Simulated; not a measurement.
# Ge3N4 (I-43d): how G0W0 depends on its starting point

How much of the starting functional survives in the G0W0 gap of Ge3N4 (I-43d)?

Method: G0W0 on several functionals, plane waves, PAW.

**1. The starting structure**

It takes space group I-43d (No. 220, cubic). Conventional cell: a = 6.865 Å, b = 6.865 Å, c = 6.865 Å, α = 90.00°, β = 90.00°, γ = 90.00°. Nearest to Ge lie 4 N at 1.86 Å. N has 3 Ge at 1.86 Å nearest. Farther neighbours and most contacts between anions are not listed.

Coordinates:

```xyz
14
Lattice="-3.4326 3.4326 3.4326 3.4326 -3.4326 3.4326 3.4326 3.4326 -3.4326" Properties=species:S:1:pos:R:3 pbc="T T T"
Ge    2.5744    3.4326   -1.7163
Ge   -1.7163    2.5744    3.4326
Ge    0.8582    3.4326    1.7163
Ge    1.7163    0.8582    3.4326
Ge    3.4326   -1.7163    2.5744
Ge    3.4326    1.7163    0.8581
N     1.9058    1.9058    1.9058
N     0.1895   -0.1895    3.2431
N     1.5268    4.9594   -1.5268
N     3.2431    0.1895   -0.1895
N    -1.5268    1.5268    4.9594
N     0.1895    0.1895    0.1895
N     4.9594   -1.5268    1.5268
N    -0.1895    3.2431    0.1895
```

The cell and positions come from the Crystallography Open Database and are kept as given unless a step says otherwise. This is not the form that Ge3N4 usually takes at ambient conditions. The default PAW set here is soft_2. Its files were made with PBE.

**2. G0W0 on PBEsol**

G0W0 replaces the xc potential by the self-energy, built once from these orbitals. Only a window of levels is corrected, while the sums run over the empty bands that the input names.

This step: G0W0 on PBEsol, plane waves, PAW.

input.yaml

```yaml
crystal:
  lattice:
    - [-3.4326, 3.4326, 3.4326]
    - [3.4326, -3.4326, 3.4326]
    - [3.4326, 3.4326, -3.4326]
  atoms:
    - { symbol: Ge, position: [0.25, 0.125, 0.875] }
    - { symbol: Ge, position: [0.875, 0.25, 0.125] }
    - { symbol: Ge, position: [0.75, 0.375, 0.625] }
    - { symbol: Ge, position: [0.625, 0.75, 0.375] }
    - { symbol: Ge, position: [0.125, 0.875, 0.25] }
    - { symbol: Ge, position: [0.375, 0.625, 0.75] }
    - { symbol: "N", position: [0.5552, 0.5552, 0.5552] }
    - { symbol: "N", position: [0.4448, 0.5, 0.0] }
    - { symbol: "N", position: [0.5, 0.0, 0.9448] }
    - { symbol: "N", position: [0.0, 0.4448, 0.5] }
    - { symbol: "N", position: [0.9448, 0.5, 0.0] }
    - { symbol: "N", position: [0.0552, 0.0552, 0.0552] }
    - { symbol: "N", position: [0.0, 0.9448, 0.5] }
    - { symbol: "N", position: [0.5, 0.0, 0.4448] }
kpoints:
  mp_grid: { grid: [4, 4, 4] }
hamiltonian:
  xc: pbesol
scf:
  occupations: { method: fixed }
gw:
  n_empty_bands: 345
  ecut_chi: 96
  qp_bands: [v4, c4]
  qp_kpoints: band_edges
  screening: { model: contour_deformation }
```

Run with:

```
> dft run input.yaml --threads 3 --pin off --max-ram 92160MiB --backend cuda --events-out ev --progress --plain --runs-dir out --devices 1 --max-vram 13GiB
```

Numbers of over 12 decimals in the logs are rounded to 6 here.

Output:

```text
GPUs: using 1 of 1 available (devices: 1).
Engine: dft, x86_64-unknown-linux-gnu
Pseudopotentials: kind: paw
Pseudopotential: Ge, paw, valence charge 14, recommended cutoff 420 eV (normal), Ge.paw
Pseudopotential: N, paw, valence charge 5, recommended cutoff 420 eV (normal), N.paw
Functional definition: PBEsol
  exchange = pbesol_x
  correlation = pbesol_c
device memory: the entry about to start is reckoned to put 3.8 GiB on a device that reports 50.7 GiB free (of which the cap on the GPU budget leaves the run 13.0 GiB)
GPU FFT provider: cuFFT
GPU libraries: cuBLAS 13.8.2, cuFFT 12.4.0, cuSOLVER 12.3.4
Crystal: 14 atoms, lattice volume = 161.782 Å³
Basis set: ecut = 420 eV, 3103 PW (Γ)
Bands: 76, of which v1, the nominal top of the filled ones, is band 62 counted from 1 (61 counted from 0)
Symmetry: 24 space group operations
Space group: I-43d (ITA 220), of the structure as read, at distance tolerance 5.4e-5 Å
k-points: 8 of 64 (time reversal used)
Non-local potential: Ge, projectors of the file, l = 0: 2, l = 1: 2, l = 2: 3, l = 3: 1
Non-local potential: N, projectors of the file, l = 0: 2, l = 1: 2, l = 2: 1
PAW form: soft (Blöchl's): semilocal exchange-correlation on the pseudo side does not see the compensation charge
PAW frozen core: Ge, regenerated for the run's functional, and the local potential with it (the file was generated under x = pbe(κ = 0.804, μ = 0.219515), c = pbe(β = 0.066725))
PAW frozen core: N, regenerated for the run's functional, and the local potential with it (the file was generated under x = pbe(κ = 0.804, μ = 0.219515), c = pbe(β = 0.066725))
PAW one-centre angular grid: Ge, 590 points (default); XC on 64 Gauss nodes
PAW one-centre angular grid: N, 110 points (default); XC on 64 Gauss nodes
Initial density: superposition of atomic densities (neutral atoms: chi_scale 0, normalization atom), corrected by the library's trained network
Initial wavefunctions: pseudopotential atomic-orbital guess
GPU buffer pool allocated for 64000 grid points (all kernels)
GPU transforms: local potential and band sums: pruned to the plane-wave sphere, on 40×40×40
Functional: x = pbesol(κ = 0.804, μ = 0.123457), c = pbesol(β = 0.046)
SCF iter   1: F=—  HF=-28550.266520 eV  |F-HF|=—  |Δ(HF+E_count)|=         —  Δρ=1.10e-2  dr2=1.89e-1  ethr=1.77e-3  ⟨swp⟩=5.0  Hψ=2012  notcnv=0  defer=86
preconditioner: auto → Resta (q_TF=auto, 2.610 Å⁻¹)  ε∞=3.4  [insulator: Δε(μ)=1.527 eV  Ē_g=21.136 eV  n_scr=54 (ndim 8)  ℏωp=32.5 eV  f_vac=0.001  ε∞_Penn≈3.4]
SCF iter   2: F=—  HF=-28550.205667 eV  |F-HF|=—  |Δ(HF+E_count)|=   6.09e-2  Δρ=1.54e-3  dr2=3.32e-3  ethr=1.53e-4  ⟨swp⟩=2.0  Hψ=910  notcnv=0  defer=88
SCF iter   3: F=—  HF=-28550.205017 eV  |F-HF|=—  |Δ(HF+E_count)|=   6.50e-4  Δρ=7.81e-4  dr2=8.08e-4  ethr=2.68e-6  ⟨swp⟩=2.0  Hψ=1063  notcnv=0  defer=88
SCF iter   4: F=—  HF=-28550.205082 eV  |F-HF|=—  |Δ(HF+E_count)|=   6.54e-5  Δρ=3.15e-4  dr2=1.40e-4  ethr=6.51e-7  ⟨swp⟩=2.5  Hψ=1061  notcnv=0  defer=72
SCF iter   5: F=—  HF=-28550.205090 eV  |F-HF|=—  |Δ(HF+E_count)|=   7.62e-6  Δρ=5.56e-5  dr2=4.35e-6  ethr=1.13e-7  ⟨swp⟩=3.0  Hψ=1083  notcnv=0  defer=65
SCF iter   6: F=—  HF=-28550.205093 eV  |F-HF|=—  |Δ(HF+E_count)|=   3.57e-6  Δρ=9.65e-6  dr2=1.10e-7  ethr=3.51e-9  ⟨swp⟩=3.0  Hψ=1039  notcnv=0  defer=65
SCF iter   7: F=-28550.205093 eV  HF=-28550.205093 eV  |F-HF|=3.62e-9  |Δ(HF+E_count)|=   2.47e-8  Δρ=1.36e-6  dr2=2.05e-9  ethr=8.06e-11  ⟨swp⟩=8.1  Hψ=1948  notcnv=0
SCF 1 converged in 7 iterations: F = -28550.205093 eV  dr2 = 2.05e-9
  greatest PAW one-centre occupation: 0.999 electrons in one spin orbital (limit 2), on the Ge atom at site 2 (counted from 0), in its partial waves of l = 2
device memory: the entry about to start is reckoned to put 4.8 GiB on a device that reports 47.6 GiB free (of which the cap on the GPU budget leaves the run 13.0 GiB)
NSCF: frozen V_eff on 8 k-points
the band table was solved once the SCF had ended and its energy, with any forces and stress, was formed, with the checks that follow a solve (2193 applications of the Hamiltonian). They found nothing against the state; the energy, forces and stress were not computed again (output.eigenvalues in the input reference)
device memory: the entry about to start is reckoned to put 6.0 GiB on a device that reports 47.3 GiB free (of which the cap on the GPU budget leaves the run 13.0 GiB)
NSCF: frozen V_eff on 8 k-points
G₀W₀ screening: q 1/8
[... further progress lines ...]
SCF converged after 7 iterations
Free energy (F): -28550.205093 eV
Harris-Foulkes:  -28550.205093 eV  (|F-HF|=3.62e-9)
Internal energy: -28550.205093 eV  (E = F + TS)
E sigma→0 (E₀):  -28550.205093 eV
Fermi energy:    9.875895 eV
--- Per-component energies (eV) ---
  E_band       = -683.917338
  E_kinetic    = 1716.431575
  E_local      = -15101.967278  (includes V_loc(G=0)·N_el)
  E_nonlocal   = 2916.681107
  E_hartree    = 6428.636422
  E_xc         = -920.858445
  E_vxc        = -991.171357  (∫ρ·V_xc dr)
  E_paw        = -12883.924831  (= ΣΔE_a)
  E_vpaw       = -2081.165068  (= ΣTr[D̂ρ^β])
  E_aug_tail   = 0.001756  (compensation charges beyond the density's cutoff)
  E_ewald      = -10710.937807
  E_core_change = 5.732408  (= ΣΔE_core)
  E_smearing   = -0.000000  (= −TS)
  E_closure    = 0.000000  (closes the sum)
  Σ components = -28550.205093   (vs F -28550.205093, Δ=0.00e0)
--- Band table (eV; the first three rows and the last of 8) ---
  k-point 0: bands = [... 58 lower, 9.8065, 9.8065, 9.8065, 9.8437, 11.4696, 12.8111, 12.8111, 12.8111, ... 10 higher]
  k-point 1: bands = [... 58 lower, 8.9896, 9.4707, 9.8256, 9.8465, 12.6278, 13.0302, 13.1668, 13.5551, ... 10 higher]
  k-point 2: bands = [... 58 lower, 8.8595, 8.8595, 9.8759, 9.8759, 13.5613, 13.5613, 14.2504, 14.2504, ... 10 higher]
  k-point 7: bands = [... 58 lower, 8.3647, 8.3647, 8.7214, 8.7214, 14.8944, 14.8944, 14.8944, 14.8944, ... 10 higher]
--- G₀W₀: contour deformation, 6 samples at zero and on the imaginary axis and 3 off it, 64 q-points, 345 empty bands' worth ---
  eigenvalues of the whole cell's RPA ε∞ on this k-mesh (on a slab, of 1 + 4πα/V) = 5.8824, 5.8824, 5.8824; static W/v taken at q = 0 is 0.169999
  bands read: the sum over 407 bands ends inside a degenerate multiplet in 4 slots, whose members it reads at an even weight; the widest, k=4: bands 405 to 408 (counted from 1) at 3/4 each
  gw.qp_kpoints: band_edges: 7 of 8 stored k-points solved, in 1 pass; an edge of the gap read off the rows below is read off those points alone
    valence top: of the k-points left out ik 7 came nearest to being solved in a further pass, in band 61 (counted from 1, as in the quasiparticle table): it holds the edge there only if its correction is more favourable than any solved in that band by at least 1.136 eV; those differ by 0.071 eV
    conduction bottom: of the k-points left out ik 7 came nearest to being solved in a further pass, in band 65 (counted from 1, as in the quasiparticle table): it holds the edge there only if its correction is more favourable than any solved in that band by at least 3.225 eV; those differ by 0.440 eV
    ik  band        ε_KS         Σx   Σc(E_QP)       V_xc       Z   E_QP_lin       E_QP  E_QP is
     0    59      9.8065   -22.1827     3.5842   -18.2176  0.7627     9.4235     9.4255  root
     0    60      9.8065   -22.1827     3.5842   -18.2176  0.7627     9.4235     9.4255  root
     0    61      9.8065   -22.1827     3.5842   -18.2176  0.7627     9.4235     9.4255  root
     0    62      9.8437   -22.2245     3.8799   -17.9162  0.7596     9.4125     9.4153  root
     0    63     11.4696   -13.2690    -3.6365   -17.8662  0.8022    12.4404    12.4302  root
     0    64     12.8111   -11.0835    -4.0284   -16.0340  0.8074    13.7439    13.7332  root
     0    65     12.8111   -11.0835    -4.0284   -16.0340  0.8074    13.7439    13.7332  root
     0    66     12.8111   -11.0835    -4.0284   -16.0340  0.8074    13.7439    13.7332  root
     1    59      8.9896   -21.3782     3.6414   -17.2776  0.7579     8.5268     8.5304  root
     1    60      9.4707   -21.7843     3.7300   -17.6050  0.7607     9.0183     9.0214  root
     1    61      9.8256   -22.1779     3.7265   -18.0479  0.7610     9.4198     9.4221  root
     1    62      9.8465   -22.2215     3.6445   -18.1897  0.7621     9.4571     9.4592  root
     1    63     12.6278   -13.4736    -3.7060   -18.1945  0.7945    13.6561    13.6428  root
     1    64     13.0302   -10.4599    -4.1501   -15.4934  0.8109    13.9235    13.9135  root
     1    65     13.1668   -11.0328    -4.1209   -16.0957  0.8058    14.1205    14.1086  root
     1    66     13.5551   -11.0148    -4.2505   -16.2400  0.8031    14.5434    14.5297  root
     2    59      8.8595   -21.5131     3.7075   -17.3184  0.7590     8.3684     8.3724  root
     2    60      8.8595   -21.5131     3.7075   -17.3184  0.7590     8.3684     8.3724  root
     2    61      9.8759   -22.2570     3.7386   -18.1189  0.7611     9.4741     9.4764  root
     2    62      9.8759   -22.2570     3.7386   -18.1189  0.7611     9.4741     9.4764  root
     2    63     13.5613   -12.0753    -4.2576   -17.4024  0.7959    14.6484    14.6308  root
     2    64     13.5613   -12.0753    -4.2576   -17.4024  0.7959    14.6484    14.6308  root
     2    65     14.2504   -10.5668    -4.3974   -15.9497  0.8010    15.2514    15.2359  root
     2    66     14.2504   -10.5668    -4.3974   -15.9497  0.8010    15.2514    15.2359  root
[...]
6    59      8.7318   -21.5221     3.7684   -17.2469  0.7576     8.2204     8.2250  root
     6    60      8.7318   -21.5221     3.7684   -17.2469  0.7576     8.2204     8.2250  root
     6    61      9.4240   -21.8608     3.7929   -17.6158  0.7589     8.9687     8.9720  root
     6    62      9.4240   -21.8608     3.7929   -17.6158  0.7589     8.9687     8.9720  root
     6    63     14.0660   -10.4138    -4.3806   -15.7318  0.8011    15.0170    15.0033  root
     6    64     14.0660   -10.4138    -4.3806   -15.7318  0.8011    15.0170    15.0033  root
     6    65     14.5219    -9.9584    -4.4299   -15.3083  0.8004    15.4555    15.4419  root
     6    66     14.5219    -9.9584    -4.4299   -15.3083  0.8004    15.4555    15.4419  root
```

It took 41 s on 1 × NVIDIA H100 80GB HBM3 (shared by 6 runs) with 3 threads of AMD EPYC 7R13 (Zen 3), shared host; peak memory 1.6 GiB; 57 s of CPU time.

In the SCF lines HF is the Harris–Foulkes energy and dr2 the Hartree energy of the density residual, in eV; the loop may stop once dr2 is under the threshold and the program's other checks hold. Hψ counts applications of the Hamiltonian.

This step gave:

```
bands summed                                 : 407
RPA ε∞ on this mesh (eigenvalues)            : 5.882, 5.882, 5.882
plane waves in the screening matrix          : 369
q-points in the mesh                         : 64
G0W0 gap on the mesh                         : 2.954 eV
k of the valence top                         : 0, 0, -0.5
k of the conduction bottom                   : 0, 0, 0
starting gap on the mesh                     : 1.594 eV
Z at the valence top                         : 0.7611
Z at the conduction bottom                   : 0.8022
least direct G0W0 gap on the computed points : 3.005 eV
```

The gap on the mesh goes from 1.59 eV to 2.95 eV, a correction of +1.36 eV. Between the two edge states, bare exchange in place of the xc potential would open the gap by 8.74 eV, and correlation takes back 7.38 eV.

[end of part 1 of 2]

[Paths, hosts, dates, memory and timing lines, banners, echoed tables and standing remarks are left out of the program output.]

[Logs are printed without paths, hosts, clocks, repeated set-up lines and the standing remarks that a program may print on its own settings, such as how far it seeks lower states.]

[Runs of the session that timed out or met a known fault of the program may be left out.]

[Cells called generated may have been cut or substituted from an entry of the Crystallography Open Database or the Materials Project.]

[Hosts, paths, dates, database ids (printed as entryN), source tags and the programs' standing remarks are cut or masked in the printed files.]
